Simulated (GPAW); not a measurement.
# A resonance of the F K edge of KAgF3 (Cmmm) against bond length

The cell was scaled uniformly, with the atoms at fixed fractional places, and the F K spectrum of atom 3 (2 Ag at 2.08 Å (linear, site symmetry mmm) at V × 1) was computed each time (GPAW, PBE, excited-electron core hole (neutral cell), 10-atom cell with 6.1 Å between holes, 5×5×5 k points, dipole transitions, Gaussian full width 0.9 eV up to 4 eV, rising linearly to 3.5 eV at 25 eV). One of the maxima over 12 eV that can be followed through the series is drawn at random; its energy counts from each run's own zero, the lowest empty level, and is refined by a parabola through three grid points.

| volume | nearest distance R (Å) | maximum (eV) |
| --- | --- | --- |
| V × 0.91 | 2.011 | 17.64 |
| V × 1 | 2.075 | ? |
| V × 1.03 | 2.096 | 17.13 |
| V × 1.09 | 2.135 | 16.88 |

**Question.** A scattering resonance should follow E = a + b/R². Fit this to the given rows and predict the maximum at V × 1.

With x = 1/R²: 0.24727, 0.22762 and 0.21938 Å⁻², mean 0.23142; the mean of E is 17.217 eV. Σ(x − x̄)(E − Ē) = 0.01109 and Σ(x − x̄)² = 0.0004106, so b = 27.0 eV Å² and a = 17.217 − 27.0 × 0.23142 = 10.96 eV. The line passes the given rows within 0.02 eV. At R = 2.075 Å, x = 0.23225 and E = 17.24 eV. The run gives 17.26 eV: the interpolation misses by -0.02 eV, against a total move of 0.76 eV over the series. The offset a shouldn't be read as the rule's energy origin: the zero itself moves with volume. Over so small a range of R any smooth trend fits this form. The primitive cell holds an odd number of electrons, so a spin-paired run has to come out metallic; that is right for a metal, but some such compounds are magnetic or distorted insulators. The crystal has 2 inequivalent F sites and not all are shown here, while a measurement adds them all.

Measured cost of this study's runs, whether or not they are used above (GPAW, PBE, KAgF3, cutoff 500 eV), all on 4 MPI ranks of Arm Neoverse V1, shared host:

| run | atoms | k-mesh | spectrum's k-mesh | empty bands | core hole | wall time |
| --- | --- | --- | --- | --- | --- | --- |
| SCF | 5 | 6×6×6 | – | – | – | 20 s |
| core-level spectrum | 10 | 4×4×4 | 5×5×5 | 99 | XCH | 98 s |
| core-level spectrum | 10 | 4×4×4 | 5×5×5 | 90 | XCH | 85 s |
| core-level spectrum | 10 | 4×4×4 | 5×5×5 | 102 | XCH | 1.7 min |
| core-level spectrum | 10 | 4×4×4 | 5×5×5 | 107 | XCH | 2.6 min |

[Hosts, paths, dates, database ids (printed as entryN), source tags and the programs' standing remarks are cut or masked in the printed files.]

[Lists of maxima count a maximum above −3 eV only where it reaches 4 % of the highest in the window and stands out from its surroundings by 2 % of it (1.5 % where it reaches 55 %); shoulders and weaker maxima are passed over, and of the rest the first, up to two pre-edge ones and the few strongest are named.]
